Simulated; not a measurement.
# Cl_C (+1) in a 108-atom cell of SiC (P6_3mc), part 2 of 2

How does the lattice of SiC (P6_3mc) respond to Cl_C at charge +1, and which states lie at the filling edge? The model is a cell of 108 host atoms with 1 C taken out and 1 Cl put in.

Plane-wave PAW DFT, r2SCAN; relaxation and single points of a defect supercell at fixed charge in a uniform background.

So far: Set-up; Relaxing the atoms, r2SCAN.

### 3. Levels and charges at this geometry

Level of this step: plane-wave PAW DFT, r2SCAN; single point of a charged defect supercell on the structure relaxed with r2SCAN; PAW set soft_1.

The relaxed structure is kept and the sampling changed to a 2×2×2 shifted mesh. This run also reports how far each state near the gap is spread.

The sampling is now a 2×2×2 shifted mesh.

qp1.point/input.yaml reads:

```yaml
crystal:
  checkpoint: "../qp1.relax.run"
  host: checkpoint
total_charge: 1
basis:
  ecutwfc: 500
  xc_grid: 2
hamiltonian:
  xc: r2scan
  pseudopotentials: { kind: paw, paw: { folder: soft_1 } }
kpoints:
  mp_grid: { grid: [2, 2, 2], shift: [0.5, 0.5, 0.5] }
scf:
  occupations: { method: fermi_dirac, width: 0.01 }
  max_iter: 60
output:
  forces: true
  eigenvalues: true
  charged_corrections:
    epsilon: [7.09, 7.09, 7.35]
    static_epsilon: [10.43, 10.43, 10.95]
    defect_position: [0.555556, 0.444444, 0.541528]
  eigenstates: { localisation: true }
  populations: true
  band_densities: [{ bands: [v1, v1] }, { bands: [c1, c1] }]
  write_density: true
  write_potential: true
  volumetric_format: npy
checkpoint:
  read: "../qp1.relax.run"
  write: "../qp1.point.run"
  compress: false
  write_wavefunctions: false
  write_every: 100000
```

On the command line:

```sh
> dft run input.yaml --threads 4 --pin off --max-ram 15073MiB --backend cpu --events-out ev --progress --plain --runs-dir out
```

Numbers of over 12 decimals in the logs are rounded to 6 here.

What it wrote:

```text
[...]
crystal.checkpoint: the structure is that of <dir>, a `relax` run, at its step 10: its result, under r2scan at a charge of 1 e; 108 atoms read, 0 with a starting moment; crystal.structure_sha256 for this input is
[...]
Crystal: 108 atoms, lattice volume = 1116.095 Å³
Basis set: ecut = 500 eV, 28399 PW (Γ), exchange–correlation on 144×144×240 points (8 copies of the dense FFT grid, shifted against one another)
Bands: 325, of which v1, the nominal top of the filled ones, is band 217 counted from 1 (216 counted from 0)
Symmetry: 1 space group operations
[...]
k-points: 4 of 8 (time reversal used)
[...]
SCF iter   7: F=-48968.955252 eV  HF=-48968.955252 eV  |F-HF|=8.44e-10  |Δ(HF+E_count)|=   1.97e-7  Δρ=1.98e-6  dr2=4.41e-8  dr2_τ=3.75e-9  ethr=2.30e-11  ⟨swp⟩=14.5  Hψ=9974  notcnv=0
SCF 1 converged in 7 iterations: F = -48968.955252 eV  dr2 = 4.41e-8
[...]
SCF converged after 7 iterations
Free energy (F): -48968.955252 eV
[...]
Internal energy: -48968.955252 eV  (E = F + TS)
E sigma→0 (E₀):  -48968.955252 eV
Fermi energy:    11.845617 eV
[...]
--- Forces (eV/Å), atoms counted from 1 ---
  atom   1  Si    -0.01579908    -0.00034397     0.00815647
  atom   2  Si    -0.01936490     0.00742935     0.10940662
  [... 8 atoms left out ...]
  atom  11  C     -0.12421476     0.27814476    -0.19322703
  [... 11 atoms left out ...]
  atom  23  C     -0.13755437     0.10846346    -0.09630847
  [... 23 atoms left out ...]
  atom  47  C      0.06769927     0.05261233     0.05150997
  [... 3 atoms left out ...]
  atom  51  Si    -0.06922224     0.05701272    -0.06937340
  [... 1 atom left out ...]
  atom  53  Si     0.17697465    -0.20102960     0.19045082
  [... 5 atoms left out ...]
  atom  59  Cl     0.08665667    -0.04688341     0.07308329
  [... 11 atoms left out ...]
  atom  71  C     -0.17415675     0.06148183    -0.07709314
  [... 17 atoms left out ...]
  atom  89  Si     0.01329273    -0.01258452    -0.04329501
  [... 5 atoms left out ...]
  atom  95  C      0.01762914    -0.05494014     0.05999041
  [... 5 atoms left out ...]
  atom 101  Si     0.25983854    -0.04816524     0.19973899
  [... 7 atoms left out ...]
  max |Σ_I F_I| component: 3.04e-2 eV/Å
[...]
F Makov-Payne    = n/a  (the rows are of the electrons' constant alone; dft place-levels tells what screens the charge)
[...]
--- Band table (eV) ---
[...]
[... further k-points left out ...]
--- Löwdin populations: 108 sites ---
  site symbol       q [e]
     0     Si      2.9271
     1     Si      2.9274
  [... 8 atoms left out ...]
    10      C      4.9613
  [... 11 atoms left out ...]
    22      C      4.9683
  [... 23 atoms left out ...]
    46      C      4.9729
  [... 3 atoms left out ...]
    50     Si      3.0445
  [... 1 atom left out ...]
    52     Si      3.0288
  [... 5 atoms left out ...]
    58     Cl      6.9228
  [... 11 atoms left out ...]
    70      C      4.9685
  [... 17 atoms left out ...]
    88     Si      2.9688
  [... 5 atoms left out ...]
    94      C      4.9734
  [... 5 atoms left out ...]
   100     Si      3.0219
  [... 7 atoms left out ...]
  spilling = 0.010659 (of n_electrons = 434.000000)
--- Band densities, each state counted as filled ---
  window                                       electrons  max residual (eV)  cut levels
  bands: [v1, v1]                               2.000000             1.5e-9           0
  bands: [c1, c1]                               2.000000             1.9e-4           0
```

Run time: 79 s. Hardware: 4 threads of Intel Xeon 6975P-C (Granite Rapids), shared host; peak memory 8.1 GiB; 5.1 min of CPU time.

Under r2SCAN at a 2×2×2 shifted mesh the largest force component on this structure is 0.31 eV/Å, so it isn't at rest in these settings.

States next to the filling edge at the first k-point, on the run's own zero (eigenstates.tsv). The participation number counts the atoms that a state is spread over, of 108; bands count from 0.

| spin | band | energy (eV) | occupation | participation | largest share on | share |
| --- | --- | --- | --- | --- | --- | --- |
| both | 211 | 8.831 | 2.00 | 66.4 | C94 | 0.03 |
| both | 212 | 8.963 | 2.00 | 73.8 | C103 | 0.03 |
| both | 213 | 9.016 | 2.00 | 70.1 | C84 | 0.03 |
| both | 214 | 9.108 | 2.00 | 63.1 | C43 | 0.03 |
| both | 215 | 9.232 | 2.00 | 68.5 | C36 | 0.03 |
| both | 216 | 11.522 | 2.00 | 37.4 | Si51 | 0.09 |
| both | 217 | 12.266 | 0.00 | 68.4 | Si89 | 0.06 |
| both | 218 | 12.492 | 0.00 | 80.4 | Si53 | 0.03 |
| both | 219 | 12.574 | 0.00 | 38.5 | Si101 | 0.11 |
| both | 220 | 12.608 | 0.00 | 79.7 | Si53 | 0.03 |
| both | 221 | 12.726 | 0.00 | 31.4 | Si51 | 0.12 |

Under r2SCAN at the first k-point of a 2×2×2 shifted mesh, the highest filled state is spread over 37 of 108 atoms, and the lowest empty one, 0.74 eV above it, is spread over 68 of 108 atoms.

Valence electrons by atom (Löwdin), nearest atoms first, with the excess over far atoms of the same element, which can also hold differences between inequivalent host sites (the log counts sites from 0):

| atom | distance from the centre (Å) | electrons | excess |
| --- | --- | --- | --- |
| Cl59 | 0.03 | 6.923 | - |
| Si89 | 2.24 | 2.969 | 0.035 |
| Si53 | 2.33 | 3.029 | 0.095 |
| Si101 | 2.33 | 3.022 | 0.088 |
| Si51 | 2.40 | 3.045 | 0.110 |
| C47 | 3.09 | 4.973 | -0.003 |
| C23 | 3.09 | 4.968 | -0.007 |
| C95 | 3.09 | 4.973 | -0.002 |

Smooth density of the highest filled band in the ac plane at fractional y = 0.444, through the centre, with atoms of Si and C and Cl within 0.45 Å of it.

Ten steps, logarithmic in the rise over the least value, from '_' (0.00 × 1e-2 Å⁻³) to '@' (9.30 × 1e-2 Å⁻³), each cell a mean:
```
____________________________....____________________
____________________..................______________
__________________..::::..________..::::..__________
________..____..::::::..--======--::..::::....____..
..____..::::::::::..__==**##%%%%##++::..::::::::::::
..__..::::--::::::..__==##@@@@@@%%**--__::::------::
::__..::------::::::..::++######**==....::::::------
..................::----==++++++====--::..__......::
........____........::--==++++++++==--::......____..
......::::..__............------::::::::....__..::::
--::--==**++::::----::__==****++==..::::::::::==**++
----==++**++----======::--++**++--..--==----::==++==
::----::::..__..--======::..::....--====--..........
..::::..________..::--::::..____..::::::..__________
..........______....__..::--::::..__________________
..__..::::........__..--====------::..__________..::
..........__________..::--::........____________....
__________....____________::==--..__________......__
________..::::..________::==++++::__________..::::..
__________________________..::::____________....____
__________________________............______________
____________________________________________________
____________________________________________________
____________________________________________________
```
Columns run along a (9.2 Å), rows up along c (15.1 Å). Atoms in or near the plane, at fractional coordinates: Si at (0.22, 0.33), Si at (0.22, 0.67), C at (0.22, 0.21), C at (0.22, 0.54), Si at (0.56, 0.33), Si at (0.56, 0.70), C at (0.56, 0.21), Cl at (0.55, 0.54), Si at (0.89, 0.33), Si at (0.89, 0.67), C at (0.89, 0.21), C at (0.89, 0.54).

Smooth density of the lowest empty band in the ac plane at fractional y = 0.444, through the centre, with atoms of Si and C and Cl within 0.45 Å of it.

Ten steps, logarithmic in the rise over the least value, from '_' (0.00 × 1e-2 Å⁻³) to '@' (1.71 × 1e-2 Å⁻³), each cell a mean:
```
--::::======++++++==--------------------==++++++====
::::::------------::::::::::::::----==========----::
::--::..............::..________..::====--::....__..
..::::::--------::------....::------------------::..
::..--==++****++====------==++****++++==++++++++++==
--::::==****##**++==----==++####**++----==++******++
::::..--++####**==--------==++++==::::--==++******==
==++====----==========++++==----::----==========--==
****++==--==++******++++**++==--::..::::------==++**
==++++====++**++++++++**####==**##++--------========
++++++**##%%##++++******%%@@##@@@@%%**++++**##%%@@##
######**%%@@@@%%%%%%##**++******##########**##%%@@%%
**####**==--==++##%%%%**==::====++**##%%##++----====
**####**++======++****==----======++******++==----==
--================--::--==++++==--::::------====----
++++++++++----------==**##**++==****++======----++**
********++--::--====++**##**==++######****++----++**
========--==++==========++==::::++++**++++====++====
::::::::==**##**==::::::--====++++==------++**##**--
==++==----==========++**++++==******++--::--========
****++==....::--++**##**++--..--++++++==--::::::--++
==++==--..__..::==++++==--..____..::::::....__..::==
::----::........::::::......____....::::::......::::
--::::----==========::--------::::::::::--==========
```
Columns run along a (9.2 Å), rows up along c (15.1 Å). Atoms in or near the plane, at fractional coordinates: Si at (0.22, 0.33), Si at (0.22, 0.67), C at (0.22, 0.21), C at (0.22, 0.54), Si at (0.56, 0.33), Si at (0.56, 0.70), C at (0.56, 0.21), Cl at (0.55, 0.54), Si at (0.89, 0.33), Si at (0.89, 0.67), C at (0.89, 0.21), C at (0.89, 0.54).

Electrostatic potential energy in the ac plane at fractional y = 0.444, through the centre, with atoms of Si and C and Cl within 0.45 Å of it. With pseudopotentials it is smooth inside the atoms' cores, unlike the true potential.

Ten even steps from '0' (-30 eV) to '9' (13 eV), each cell a mean:
```
87789999887889999877899999
99999999999999999999999999
98899999988899999988999999
76789999876789999876899999
87789999887889999887899999
99999999999987668999999999
99987546899852323789975458
89861441689851323799832524
89973223799986557999842325
99998667999986457999986578
99984003899840002799961017
76785225888851004788873137
87789999888998788888889999
99999999999999999999999999
99987557899986557999986568
89862332689851423789832424
89972322799852324899842325
99998667999987568999986578
99984003899972005999961017
87785225876774126877873137
87789999877899999877899999
99999999999999999999999999
98899999988899999988999999
76789999876789999877899999
```
Columns run along a (9.2 Å; values clipped at the 3rd and 97th percentile), rows up along c (15.1 Å). Atoms in or near the plane, at fractional coordinates: Si at (0.22, 0.33), Si at (0.22, 0.67), C at (0.22, 0.21), C at (0.22, 0.54), Si at (0.56, 0.33), Si at (0.56, 0.70), C at (0.56, 0.21), Cl at (0.55, 0.54), Si at (0.89, 0.33), Si at (0.89, 0.67), C at (0.89, 0.21), C at (0.89, 0.54).

From the caveats of place-levels on the r2SCAN run of this state at a 2×2×2 shifted mesh, each cut to its opening words:

- charge +1: it parts from the run at its places by a charge that spreads by about 2.7 Å along one vector (1.4 Å or more is wide), by its potential at epsilon [7.09, 7.09, [...]
- charge +1: the host's ions (past the first shell or, of a walk that freed a part, those that it held) aren't shown at rest: they stand up to 0.052 Å off their sites, 2.19 [...]
- charge +1: its sublattices stand up to 0.0356 Å off the host's, which by the two runs' forces adds about +0.02 eV to its energy against the host's, and moves the band [...]

### 4. Results

- charge: +1
- total moment: none, the run has no spin polarisation
- energy gained in the first finished relaxation of this state as set up: 10.48 eV, from the randomly displaced start
- largest displacement from the ideal sites: 0.51 Å
- neighbours of Cl59: Si 2.27, Si 2.32, Si 2.33, Si 2.39, C 3.07, C 3.07, C 3.09, C 3.11, C 3.11, C 3.11, C 3.11, C 3.13, C 3.13 Å
- move of Cl59 off its site: 0.03 Å
- highest filled state at the first k-point: spread over 37 of 108 atoms
- lowest empty state at the first k-point: 0.74 eV above it, spread over 68 of 108 atoms

What this shows: At charge +1 the cell relaxes by 10.48 eV from its start (a figure that depends in part on that start) in its first finished relaxation; after the last one (r2SCAN) atoms stand up to 0.51 Å from the ideal sites; at the first k-point the highest filled state is spread over 37 of 108 atoms and the lowest empty one lies 0.74 eV above it. place-levels (r2SCAN) holds charge +1 at 0 μB (lowest) and 2 μB (0.22 eV over the lowest), and puts (+2/+1) at 1.62 eV and (+1/0) at 2.24 eV above the valence top, with a gap of 2.37 eV. The energy fell by 10.484 eV from the randomly displaced start; against the sites as typed, Si51 ends farthest off, by 0.51 Å, once the mean shift is taken out. Against a neutral run at the same places, place-levels reads the difference in charge as wide (2.72 Å where it is widest against the cell, wide from 1.39 Å); the carrier so read can be that of either run. Keep in mind: r2SCAN makes the gap too small and tends to spread out bound carriers; force components of up to 0.31 eV/Å remain in a run at the final settings.

[Logs are printed without paths, hosts, clocks, repeated set-up lines and the standing remarks that a program may print on its own settings, such as how far it seeks lower states.]

[Hosts, paths, dates, database ids (printed as entryN), source tags and the programs' standing remarks are cut or masked in the printed files.]

[A defect's name tells the site on which it was built; relaxed atoms can leave that site.]

[For some hosts the program warned that the k-mesh of the response run may be too coarse for force constants and the static dielectric constant; such warnings are not shown here.]
